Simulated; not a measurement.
# The self-interstitial O_i (6-fold void) in KSbO3 (R-3) at charge −1, part 2 of 2

One charge state (−1) of a self-interstitial in KSbO3 (R-3), run in a cell of 40 host atoms with 1 O put in.

Plane-wave PAW DFT, PBEsol; relaxation and single points of a defect supercell at fixed charge in a uniform background.

So far: The structure; Relaxing the atoms, PBEsol.

### Step 2. Relaxing the atoms, PBEsol (continued)

Level of this step: plane-wave PAW DFT, PBEsol; relaxation of all atoms of a defect supercell at fixed charge in a uniform background.

The steps of the relaxation (22 of 24):

```
step  energy less that of the first step (eV)  largest force component (eV/Å)
   1                                   0.0000                          1.6918
   2                                  -0.5870                          0.8155
   3                                  -0.7824                          0.0968
   4                                  -0.7939                          0.1378
   5                                  -0.8010                          0.2463
   6                                  -0.8118                          0.1873
   8                                  -0.8765                          0.3937
   9                                  -1.0366                          0.8744
  10                                  -1.2826                          0.6349
  11                                  -1.2745                          2.2948
  12                                  -1.3998                          0.3730
  13                                  -1.4575                          0.4088
  14                                  -1.5092                          0.3732
  15                                  -1.5570                          0.1264
  16                                  -1.5821                          0.1217
  17                                  -1.5865                          0.1137
  19                                  -1.6354                          0.2302
  20                                  -1.6049                          0.7765
  21                                  -1.6572                          0.1893
  22                                  -1.6621                          0.1100
  23                                  -1.6645                          0.0185
  24                                  -1.6645                          0.0187
```

Relaxation steps 11, 20 were tried and not accepted.

The atoms that moved most (Å, from the sites as typed, ahead of the random displacement, the mean shift of all atoms taken out):

```
atom      dx      dy      dz  length
 O41   1.279  -0.793  -1.427   2.074
 O20   0.432   0.867  -0.913   1.332
 O17  -0.298   0.046  -0.099   0.318
 O15   0.118  -0.198  -0.080   0.244
 O29  -0.119  -0.137   0.144   0.231
 K12  -0.067  -0.077   0.184   0.211
 K32  -0.076   0.026   0.189   0.205
 O26  -0.128   0.050   0.102   0.171
```

The largest force component ends at 0.0187 eV/Å, within the tolerance of 0.03 eV/Å. The energy fell by 1.66 eV, counted from the randomly displaced start.

Neighbours of O41 at the end:

```
atom  distance (Å)
 O20         2.083
 Sb4         2.096
Sb33         2.168
 O28         2.541
 O26         2.568
 K32         2.602
 O29         2.704
 K21         2.784
 K11         2.821
```

Among the atoms that came to bonding distance: Sb4–O41 2.10 Å (from 2.99); Sb33–O41 2.17 Å (from 2.99).

### Step 3. Single point on the relaxed structure

Defect states can disperse in a cell of this size, so the energy is taken again at a 2×2×2 shifted mesh, on the relaxed structure. This run also reports how far each state near the gap is spread, and the spin density at the nuclei.

The sampling is now a 2×2×2 shifted mesh.

Contents of qm1_M1.point/input.yaml:

```yaml
crystal:
  checkpoint: "../qm1_M1.relax.run"
  host: checkpoint
total_charge: -1
basis:
  ecutwfc: 420
  xc_grid: 2
hamiltonian:
  xc: pbesol
kpoints:
  mp_grid: { grid: [2, 2, 2], shift: [0.5, 0.5, 0.5] }
magnetization:
  spin_polarized: true
  initial_magnetization: 1
  spin_locking: { lock_magnetization: hard }
scf:
  occupations: { method: fermi_dirac, width: 0.01 }
  max_iter: 100
output:
  forces: true
  eigenvalues: true
  charged_corrections:
    epsilon: [3.51, 3.51, 2.8]
    static_epsilon: [8.56, 8.56, 6.04]
    defect_position: [1.0, 0.0, 0.0]
  eigenstates: { localisation: true }
  populations: true
  efg: {}
checkpoint:
  read: "../qm1_M1.relax.run"
  write: "../qm1_M1.point.run"
  compress: false
  write_wavefunctions: false
  write_every: 100000
```

Launch:

```console
dft run input.yaml --threads 4 --pin off --max-ram 6594MiB --backend cpu --events-out ev --progress --plain --runs-dir out
```

Numbers of over 12 decimals in the logs are rounded to 6 here.

What it wrote:

```text
[...]
crystal.checkpoint: the structure is that of <dir>, a `relax` run, at its step 24: its result, under pbesol at a charge of -1 e; 41 atoms read, 0 with a starting moment; crystal.structure_sha256 for this input is
Sb: output.efg is read without spin–orbit coupling, which moves field gradients at and beside such atoms by some per cent and up to a factor of two; PAW files take it under magnetization.noncollinear and magnetization.spin_orbit
[...]
Crystal: 41 atoms, lattice volume = 617.192 Å³
Basis set: ecut = 420 eV, 12049 PW (Γ), exchange–correlation on 150×150×96 points (8 copies of the dense FFT grid, shifted against one another)
Bands: 213, of which v1, the nominal top of the filled ones, is band 172 counted from 1 (171 counted from 0)
Symmetry: 1 space group operations
[...]
k-points: 4 of 8 (time reversal used)
[...]
Starting moments: Σ|m| = 1 μB on 41 of 41 sites; this step starts from the density that it was given
[...]
SCF iter   9: F=-77407.359731 eV  HF=-77407.359731 eV  |F-HF|=3.73e-8  |Δ(HF+E_count)|=   2.01e-7  Δρ=7.81e-7 (↑7.64e-7 ↓7.81e-7)  dr2=1.59e-8  dr2_m=2.37e-10  M=1.000 μB ∫|m|=1.143 μB  ethr=2.92e-11  ⟨swp⟩=5.0  Hψ=5545  notcnv=0
SCF 1 converged in 9 iterations: F = -77407.359731 eV  dr2 = 1.59e-8
[...]
SCF converged after 9 iterations
Stability checked in part: among states of this total moment the steps that led to this state did not find it unstable. No probe was made; neither looks for a lower state of another moment (fixed_total_moment; see scf.lower_state_search)
Magnetization: 1.0000 μB (172.0000 up, 171.0000 down)
Absolute magnetization: 1.1443 μB (∫|ρ↑−ρ↓|, with the PAW one-centre terms)
[...]
Per-site moments (μB) at R_I (Å): [(-5.788142806352849e-5, 1.061028), (8.941155312672594e-6, 1.059909), (-7.85867531664634e-6, 0.824059), [... 38 left out ...]
Free energy (F): -77407.359731 eV
[...]
Internal energy: -77407.359731 eV  (E = F + TS)
E sigma→0 (E₀):  -77407.359731 eV
Fermi energy:    7.101032 (↑ 7.576926, ↓ 6.924566) eV
[...]
--- Forces (eV/Å), atoms counted from 1 ---
  atom   1  K     -0.02886867    -0.01228386     0.00758327
  atom   2  K      0.01034622     0.00488213    -0.00838620
  [... 1 atom left out ...]
  atom   4  Sb     0.01622289     0.00399406     0.02686191
  [... 3 atoms left out ...]
  atom   8  O      0.02018495     0.01714893    -0.01594573
  [... 2 atoms left out ...]
  atom  11  K     -0.04134861    -0.00296151     0.01722234
  [... 3 atoms left out ...]
  atom  15  O      0.00621946    -0.03654961     0.00236860
  [... 5 atoms left out ...]
  atom  21  K      0.00331754    -0.00432308    -0.00166472
  [... 4 atoms left out ...]
  atom  26  O      0.03200919     0.03675487     0.01465585
  [... 2 atoms left out ...]
  atom  29  O      0.02285253    -0.01582668    -0.00695691
  [... 3 atoms left out ...]
  atom  33  Sb    -0.02786375    -0.00831588    -0.00118044
  [... 3 atoms left out ...]
  atom  37  O     -0.02424181     0.00358008     0.01670426
  [... 3 atoms left out ...]
  atom  41  O     -0.05908531    -0.04749267     0.02421168
  max |Σ_I F_I| component: 2.19e-5 eV/Å
--- PAW observables at the nuclei: V_zz in 10²¹ V/m², potentials from the cell's mean, atoms counted from 1 ---
  [... 6 lines on atoms farther from the defect left out ...]
  atom   4  Sb V_zz =    -4.336366   η = 0.7751   by run symmetry: allowed
            electrostatic potential = -8405.457191 V   contact ρ = 1348022.752330 e/Å³   contact ρ_s (e/Å³): all electrons -0.783896, valence -0.769606
  [... 6 lines on atoms farther from the defect left out ...]
  atom   8  O  V_zz =    +8.745101   η = 0.9756   by run symmetry: allowed
[...]
atom  11  K  V_zz =    -3.057510   η = 0.2904   by run symmetry: allowed
[...]
atom  15  O  V_zz =    -9.354508   η = 0.9308   by run symmetry: allowed
[...]
atom  21  K  V_zz =    -1.215908   η = 0.3288   by run symmetry: allowed
[...]
atom  26  O  V_zz =    +8.255640   η = 0.9454   by run symmetry: allowed
[...]
atom  29  O  V_zz =    -9.158795   η = 0.9053   by run symmetry: allowed
[...]
atom  33  Sb V_zz =    +5.663760   η = 0.6429   by run symmetry: allowed
[...]
atom  37  O  V_zz =    +8.797615   η = 0.8237   by run symmetry: allowed
[...]
atom  41  O  V_zz =    -6.697749   η = 0.9721   by run symmetry: allowed
[...]
F Makov-Payne    = n/a  (the rows are of the electrons' constant alone; dft place-levels tells what screens the charge)
[...]
--- Band table (eV; the first three rows and the last of 8) ---
[...]
[... further k-points left out ...]
--- Löwdin populations: 41 sites ---
  site symbol       q [e]    m [muB]
     0      K      8.1873    -0.0001
     1      K      8.1898    -0.0001
  [... 1 atom left out ...]
     3     Sb     12.8757    -0.0151
  [... 3 atoms left out ...]
     7      O      6.8927    -0.0044
  [... 2 atoms left out ...]
    10      K      8.1950    -0.0014
  [... 3 atoms left out ...]
    14      O      6.8987     0.0159
  [... 5 atoms left out ...]
    20      K      8.1899     0.0015
  [... 4 atoms left out ...]
    25      O      6.9046     0.0038
  [... 2 atoms left out ...]
    28      O      6.8879    -0.0111
  [... 3 atoms left out ...]
    32     Sb     12.8814    -0.0147
  [... 3 atoms left out ...]
    36      O      6.9007     0.0023
  [... 3 atoms left out ...]
    40      O      6.7486     0.4661
  spilling = 0.006852 (of n_electrons = 343.000000)
```

The job ended after 75 s (4 threads of Arm Neoverse V2, shared host; peak memory 2.8 GiB).

Under PBEsol at a 2×2×2 shifted mesh the largest force component on this structure is 0.06 eV/Å.

From eigenstates.tsv, first k-point; energies on the run's zero. The participation number counts the atoms that a state is spread over, of 41; bands count from 0.

```
spin  band  energy (eV)  occupation  participation  largest share on  share
down   165        5.418        1.00           16.2               O26   0.15
down   166        5.438        1.00           10.2               O28   0.20
down   167        5.507        1.00           13.3                O5   0.15
down   168        5.672        1.00            8.6               O41   0.25
down   169        5.957        1.00            3.5               O20   0.49
down   170        6.040        1.00            5.9               O20   0.27
down   171        7.817        0.00            2.5               O20   0.47
down   172        8.767        0.00           36.5              Sb34   0.04
down   173        9.967        0.00           31.2              Sb14   0.06
down   174       10.169        0.00           23.5              Sb33   0.09
down   175       10.287        0.00           24.7              Sb13   0.07
  up   166        5.424        1.00           10.8               O28   0.18
  up   167        5.458        1.00           13.4                O5   0.16
  up   168        5.523        1.00           12.4               O28   0.15
  up   169        5.703        1.00            4.4               O20   0.39
  up   170        5.866        1.00            6.3               O17   0.24
  up   171        6.392        1.00            3.3               O20   0.40
  up   172        8.750        0.00           36.5              Sb34   0.03
  up   173        9.946        0.00           31.7              Sb14   0.05
  up   174       10.127        0.00           23.3              Sb33   0.08
  up   175       10.280        0.00           24.3              Sb13   0.07
  up   176       10.550        0.00           16.2               Sb4   0.13
```

Under PBEsol at the first k-point of a 2×2×2 shifted mesh, the highest filled state is spin up, spread over 3 of 41 atoms, and the lowest empty one, 1.43 eV above it, is spin down, spread over 3 of 41 atoms.

Valence electrons by atom (Löwdin), nearest atoms first, with the excess over far atoms of the same element, which can also hold differences between inequivalent host sites (the log counts sites from 0):

```
atom  distance from the centre (Å)  electrons  excess
 O41                          2.08      6.749  -0.154
 O15                          2.43      6.899  -0.003
  O8                          2.48      6.893  -0.009
 O26                          2.49      6.905   0.002
 O37                          2.57      6.901  -0.001
 O29                          2.69      6.888  -0.014
 Sb4                          2.91     12.876   0.007
 K21                          3.08      8.190   0.001
```

The largest moments in the atoms' spheres: O20 0.48, O41 0.41, O15 0.02, O17 0.02, O29 -0.01, O36 0.00 μB.

Contact couplings A = (2/3) μ0 ge μB gN μN ρs / (2S h), for each element's most abundant magnetic isotope:

```
atom  isotope  distance from the centre (Å)  contact spin density (e/Å³)  A (MHz)
 Sb4    121Sb                          2.91                       -0.784   -125.1
Sb33    121Sb                          3.10                       -0.745   -118.8
 O41      17O                          2.08                        0.326    -29.3
 O20      17O                          3.54                        0.215    -19.3
Sb13    121Sb                          4.38                      -0.0271     -4.3
Sb14    121Sb                          4.37                      -0.0270     -4.3
Sb23    121Sb                          4.36                       0.0179      2.9
 O29      17O                          2.69                      -0.0300      2.7
 K11      39K                          3.09                      -0.0589     -1.8
 O36      17O                          4.56                      -0.0201      1.8
```

### Step 4. Outcome

```json
{
  "charge": "−1",
  "total moment": "1.00 μB, locked in the input",
  "energy gained in the first finished relaxation of this state as set up": "1.66 eV, from the start as set up",
  "largest displacement from the places given at the start": "2.07 Å",
  "neighbours of O41": "O 2.08, Sb 2.10, Sb 2.17, O 2.54, O 2.57, K 2.60 Å",
  "highest filled state at the first k-point": "spin up, spread over 3 of 41 atoms",
  "lowest empty state at the first k-point": "1.43 eV above it, spin down, spread over 3 of 41 atoms",
  "largest moment in an atom's sphere": "0.48 μB on O20",
  "largest contact hyperfine coupling": "-125 MHz (121Sb, Sb4)"
}
```

In words: At charge −1 the cell relaxes by 1.66 eV from its start (a figure that depends in part on that start) in its first finished relaxation; after the last one (PBEsol) atoms stand up to 2.07 Å from the places given at the start; at the first k-point the highest filled state is spread over 3 of 41 atoms and the lowest empty one lies 1.43 eV above it. The energy fell by 1.664 eV from the randomly displaced start; against the sites as typed, O41 ends farthest off, by 2.07 Å, once the mean shift is taken out. O41 ends 2.08 Å from where it was put, so the defect's name tells the start alone. What this leaves open: the images are only 6.8 Å apart; PBEsol makes the gap too small and tends to spread out bound carriers; spin–orbit coupling, which can matter with heavy atoms, is left out.

[Logs are printed without paths, hosts, clocks, repeated set-up lines and the standing remarks that a program may print on its own settings, such as how far it seeks lower states.]

[Hosts, paths, dates, database ids (printed as entryN), source tags and the programs' standing remarks are cut or masked in the printed files.]

[A defect's name tells the site on which it was built; relaxed atoms can leave that site.]

[For some hosts the program warned that the k-mesh of the response run may be too coarse for force constants and the static dielectric constant; such warnings are not shown here.]
